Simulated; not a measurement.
# Bands by layer and vacuum level of trilayer T-HfS2, part 3 of 3

Wanted: the bands by layer, the work function or ionisation potential, and valence spectra of trilayer T-HfS2.

DFT, PBE, plane-wave PAW, default files, scalar-relativistic (the session's first sound run).

So far, gap on the k-mesh (eV): step 2 (the crystal that the slab is cut from) 1.19.

**4. Layer-resolved bands, DOS and potential (continued)**

Regions along c: top from 20.0 to 26.2 Å, middle from 12.8 to 17.1 Å.

States with weight above 0.08 nearest the zero at K of the zone, within the window kept, -4.9 to 4.9 eV (levels that the program groups as degenerate share a row):

| E (eV) | weight, total | weight, top | weight, middle |
| --- | --- | --- | --- |
| -3.40 | 2.00 | 0.79 | 0.34 |
| -2.05 | 1.00 | 0.15 | 0.46 |
| -2.01 | 2.00 | 0.35 | 0.77 |
| -1.86 | 2.00 | 0.65 | 0.07 |
| -1.80 | 1.00 | 0.27 | 0.01 |
| -1.73 | 2.00 | 0.34 | 0.77 |
| -1.59 | 1.00 | 0.13 | 0.45 |
| 2.67 | 1.00 | 0.17 | 0.53 |
| 2.76 | 1.00 | 0.40 | 0.00 |
| 2.83 | 1.00 | 0.23 | 0.44 |

States with weight above 0.08 nearest the zero at Γ of the zone, within the window kept, -4.9 to 4.9 eV (levels that the program groups as degenerate share a row):

| E (eV) | weight, total | weight, top | weight, middle |
| --- | --- | --- | --- |
| -2.66 | 2.00 | 0.56 | 0.37 |
| -1.47 | 1.00 | 0.19 | 0.31 |
| -0.78 | 1.00 | 0.30 | 0.05 |
| -0.12 | 2.00 | 0.20 | 1.19 |
| -0.07 | 1.00 | 0.15 | 0.40 |
| -0.05 | 2.00 | 0.55 | 0.00 |
| 0.00 | 2.00 | 0.34 | 0.70 |
| 2.01 | 2.00 | 0.27 | 1.31 |
| 2.04 | 2.00 | 0.81 | 0.00 |
| 2.06 | 2.00 | 0.54 | 0.67 |

States with weight above 0.08 nearest the zero at M of the zone, within the window kept, -4.9 to 4.9 eV (levels that the program groups as degenerate share a row):

| E (eV) | weight, total | weight, top | weight, middle |
| --- | --- | --- | --- |
| -2.25 | 1.00 | 0.12 | 0.38 |
| -1.71 | 1.00 | 0.22 | 0.32 |
| -1.27 | 1.00 | 0.30 | 0.05 |
| -1.23 | 1.00 | 0.14 | 0.53 |
| -1.10 | 1.00 | 0.29 | 0.01 |
| -1.00 | 1.00 | 0.16 | 0.42 |
| -0.88 | 1.00 | 0.15 | 0.40 |
| 1.21 | 1.00 | 0.18 | 0.47 |
| 1.27 | 1.00 | 0.34 | 0.01 |
| 1.29 | 1.00 | 0.17 | 0.42 |

The largest force component on a free atom is 0.100 eV/Å. The relaxation held a dispersion term that this run leaves out, so the two needn't agree; the term doesn't enter the levels.

**5. With spin–orbit coupling**

This step: DFT, PBE, plane-wave PAW, default files, with spin-orbit coupling.

Spin–orbit coupling splits and shifts levels of heavy atoms, so the bands are solved again with spinors.

Contents of input.yaml:

```yaml
crystal:
  lattice:
    - [3.6396641799, 0.0, 0.0]
    - [-1.81983209, 3.1520416411, 0.0]
    - [0.0, 0.0, 29.9699311543]
  atoms:
    - { symbol: S, position: [0.3333333333, 0.6666666667, 0.740581546] }
    - { symbol: Hf, position: [0.0, 0.0, 0.6924010366] }
    - { symbol: S, position: [0.6666666667, 0.3333333333, 0.6443076748] }
    - { symbol: S, position: [0.3333333333, 0.6666666667, 0.5480551332] }
    - { symbol: Hf, position: [0.0, 0.0, 0.5] }
    - { symbol: S, position: [0.6666666667, 0.3333333333, 0.4519448668] }
    - { symbol: S, position: [0.3333333333, 0.6666666667, 0.3556923252] }
    - { symbol: Hf, position: [0.0, 0.0, 0.3075989634] }
    - { symbol: S, position: [0.6666666667, 0.3333333333, 0.259418454] }
kpoints:
  mp_grid: { grid: [12, 12, 1] }
  band_path:
    path:
      - [0.3333333333333, 0.3333333333333, 0.0]
      - [0.0, 0.0, 0.0]
      - [0.5, 0.0, 0.0]
      - [0.3333333333333, 0.3333333333333, 0.0]
    npoints: 20
scf:
  occupations: { method: fermi_dirac, width: 0.02 }
  n_extra_bands: 24
hamiltonian:
  xc: pbe
  pseudopotentials: { kind: paw_fr }
output:
  forces: true
  write_potential: true
  volumetric_format: []
  fatbands: true
magnetization:
  noncollinear: true
  spin_orbit: true
```

The run is started by

```console
$ dft run input.yaml --threads 4 --pin off --max-ram 14336MiB --backend cpu --events-out ev --progress --plain --runs-dir out
```

Numbers of over 12 decimals in the logs are rounded to 6 here.

Output:

```text
[...]
non-collinear run that drives no moment, with spin-orbit: no starting moment large enough to seed its density (crystal.atoms[].spin), no starting occupations that ask for one, no magnetisation constraint and no magnetic field, so the semilocal B_xc is pinned to zero
Crystal: 9 atoms, lattice volume = 343.826 Å³
Basis set: ecut = 420 eV, 6641 PW (Γ), exchange–correlation on 50×50×432 points (8 copies of the dense FFT grid, shifted against one another)
Bands: 138, of which v1, the nominal top of the filled ones, is band 114 counted from 1 (113 counted from 0)
Symmetry: 12 space group operations + 12 with time reversal
[...]
k-points: 19 of 144
Projection manifold: j_resolved (fully-relativistic pseudo-atomic orbitals)
[...]
SCF iter   1: F=—  HF=-52649.057943 eV  |F-HF|=—  |Δ(HF+E_count)|=         —  Δρ=4.07e-2  dr2=9.09e0  dr2_m=0.00e0 (ungated)  ethr=3.10e-3  |M|=0.00e0 ∫|m|=0.00e0 μB  |m|>n=0.0e0 m-floor=0.0e0 τ_xc=0.0e0  β_m=0.30  ⟨swp⟩=7.2  Hψ=6637  notcnv=0  defer=40
[...]
spin=Noncollinear: Resta preconditioning applied to the charge; magnetization (m_x, m_y, m_z) channels mix plain (no charge-response kernel on spin).
SCF iter   2: F=—  HF=-52647.164029 eV  |F-HF|=—  |Δ(HF+E_count)|=    1.89e0  Δρ=2.51e-2  dr2=2.97e0  dr2_m=0.00e0 (ungated)  ethr=3.10e-3  |M|=0.00e0 ∫|m|=0.00e0 μB  |m|>n=0.0e0 m-floor=0.0e0 τ_xc=0.0e0  β_m=0.49  ⟨swp⟩=2.6  Hψ=1951  notcnv=0  defer=318
[...]
SCF iter  11: F=-52646.427139 eV  HF=-52646.427139 eV  |F-HF|=2.14e-8  |Δ(HF+E_count)|=   5.13e-8  Δρ=2.27e-6  dr2=2.92e-8  dr2_m=0.00e0 (ungated)  ethr=8.77e-11  |M|=0.00e0 ∫|m|=0.00e0 μB  |m|>n=0.0e0 m-floor=0.0e0 τ_xc=0.0e0  ⟨swp⟩=19.8  Hψ=12213  notcnv=0
SCF 1 converged in 11 iterations: F = -52646.427139 eV  dr2 = 2.92e-8
[...]
SCF converged after 11 iterations
Magnetization: |M| = 0.0000 μB,  M = (+0.0000, +0.0000, +0.0000) μB
Absolute magnetization: 0.0000 μB (∫|m|)
  site 0: m = (+0.0000, +0.0000, +0.0000) μB, |m| = 0.0000 μB  (R = 1.05 Å)
  site 1: m = (+0.0000, +0.0000, +0.0000) μB, |m| = 0.0000 μB  (R = 1.05 Å)
  site 2: m = (+0.0000, +0.0000, +0.0000) μB, |m| = 0.0000 μB  (R = 1.05 Å)
  site 3: m = (+0.0000, +0.0000, +0.0000) μB, |m| = 0.0000 μB  (R = 1.05 Å)
  site 4: m = (+0.0000, +0.0000, +0.0000) μB, |m| = 0.0000 μB  (R = 1.05 Å)
  site 5: m = (+0.0000, +0.0000, +0.0000) μB, |m| = 0.0000 μB  (R = 1.05 Å)
  site 6: m = (+0.0000, +0.0000, +0.0000) μB, |m| = 0.0000 μB  (R = 1.05 Å)
  site 7: m = (+0.0000, +0.0000, +0.0000) μB, |m| = 0.0000 μB  (R = 1.05 Å)
  site 8: m = (+0.0000, +0.0000, +0.0000) μB, |m| = 0.0000 μB  (R = 1.05 Å)
Free energy (F): -52646.427139 eV
[...]
Internal energy: -52646.427139 eV  (E = F + TS)
E sigma→0 (E₀):  -52646.427139 eV
Fermi energy:    3.217371 eV
[...]
--- Forces (eV/Å), atoms counted from 1 ---
  atom   1  S     -0.00000000     0.00000000     0.08736907
  atom   2  Hf     0.00000000    -0.00000000     0.07167836
  atom   3  S      0.00000000    -0.00000000     0.03132034
  atom   4  S     -0.00000000     0.00000000    -0.01139627
  atom   5  Hf     0.00000000     0.00000000     0.00000000
  atom   6  S      0.00000000    -0.00000000     0.01139627
  atom   7  S     -0.00000000     0.00000000    -0.03132034
  atom   8  Hf    -0.00000000     0.00000000    -0.07167836
  atom   9  S      0.00000000    -0.00000000    -0.08736907
  max |Σ_I F_I| component: 4.08e-17 eV/Å
--- Band table (eV; the first three rows and the last of 19) ---
  k-point 0: bands = [... 110 lower, 2.6082, 2.6082, 2.6564, 2.6564, 4.5862, 4.5862, 4.6075, 4.6075, ... 20 higher]
  k-point 1: bands = [... 110 lower, 2.4017, 2.4017, 2.5868, 2.5868, 4.6207, 4.6207, 4.6516, 4.6516, ... 20 higher]
  k-point 2: bands = [... 110 lower, 2.1872, 2.1872, 2.5356, 2.5356, 4.4812, 4.4812, 4.5113, 4.5113, ... 20 higher]
  k-point 18: bands = [... 110 lower, 0.8694, 0.8694, 1.0151, 1.0151, 5.2511, 5.2511, 5.3410, 5.3410, ... 20 higher]
```

It took 8 min on 4 threads of Arm Neoverse V2, shared host; peak memory 4.1 GiB.

Numbers from this step:

| Item | Value |
| --- | --- |
| free energy | -52646.4271 eV |
| Fermi energy | 3.217 eV |
| gap on the k-mesh | 1.142 eV |
| gap on the path | 1.142 eV |
| least direct gap on the path | 1.914 eV |
| valence top on path | 0 eV |
| ionisation potential, upper face | 6.301 eV |
| upper vacuum level less the lowest empty level (Kohn–Sham affinity) | 5.159 eV |
| ionisation potential, lower face | 6.301 eV |

The electronic bands at the labelled points (eV, zero at the valence-band maximum; v1 is the highest filled band, c1 the lowest empty one):

| point | v4 | v3 | v2 | v1 | c1 | c2 | c3 | c4 |
| --- | --- | --- | --- | --- | --- | --- | --- | --- |
| K | -1.79 | -1.79 | -1.64 | -1.64 | 2.60 | 2.60 | 2.69 | 2.69 |
| halfway | -0.64 | -0.64 | -0.57 | -0.57 | 2.22 | 2.22 | 2.30 | 2.30 |
| Γ | -0.05 | -0.05 | 0.00 | 0.00 | 1.93 | 1.93 | 1.95 | 1.95 |
| halfway | -0.59 | -0.59 | -0.34 | -0.34 | 1.57 | 1.57 | 1.59 | 1.59 |
| M | -1.11 | -1.11 | -0.88 | -0.88 | 1.14 | 1.14 | 1.20 | 1.20 |
| halfway | -1.41 | -1.41 | -1.22 | -1.22 | 1.92 | 1.92 | 2.02 | 2.02 |
| K | -1.79 | -1.79 | -1.64 | -1.64 | 2.60 | 2.60 | 2.69 | 2.69 |

Side by side:

| quantity | this run | base run | difference |
| --- | --- | --- | --- |
| ionisation potential, upper face (eV) | 6.3005 | 6.3704 | -0.0699 |
| upper vacuum level less the lowest empty level (Kohn–Sham affinity) (eV) | 5.1586 | 5.1636 | -0.00500 |
| gap on the k-mesh (eV) | 1.1419 | 1.2068 | -0.0649 |

One result that differs is the gap on the k-mesh, 1.14 eV against 1.21 eV.

**6. Results**

```
ionisation potential                                                         : 6.37 eV
electron affinity (Kohn–Sham)                                                : 5.16 eV
Hf 5d centre of the filled part above −10 eV, from the plotted curve, middle : -2.72 eV
```

What this shows: The valence top of trilayer T-HfS2 lies 6.37 eV below the vacuum and the lowest empty level 5.16 eV without spin–orbit coupling (6.30 and 5.16 eV with it). The gap on the path is indirect, from Γ to M; with spin–orbit coupling it is indirect, from Γ to M, 1.14 eV. At 21.2 eV the valence spectrum has its highest listed peaks within 9.85 eV at 1.3 eV (S 3p), 2.4 eV (S 3p) and 3.4 eV (S 3p). At 1486.7 eV the valence spectrum has its highest listed peak within 13 eV at 11.9 eV (Hf 4f). The shell named is the one with most of the intensity, cross sections included, not always the one with most states there. In the main run, from 1486.7 eV towards hard X-rays the S 3s share grows by 28 points, as its cross section falls more slowly with photon energy than those of the shells it gains on. With spin-orbit coupling on, the ionisation potential moves from 6.37 to 6.30 eV. The structure comes from a computed Materials Project entry, not from a measurement. The in-plane lattice is the parent's, not this functional's own, and band edges are sensitive to such strain. Semilocal functionals put filled localised shells such as Hf 4f too near the top of the filled states. The affinity uses the Kohn–Sham gap, which is too small, so the true affinity is lower and the true ionisation potential usually higher.

[Logs are printed without paths, hosts, clocks, repeated set-up lines and the standing remarks that a program may print on its own settings, such as how far it seeks lower states.]

[Hosts, paths, dates, database ids (printed as entryN), source tags and the programs' standing remarks are cut or masked in the printed files.]

[Maps of the electrostatic potential energy from the program leave out the sawtooth potential of an applied field or a dipole correction, so their vacuum need not be flat; work functions include it.]
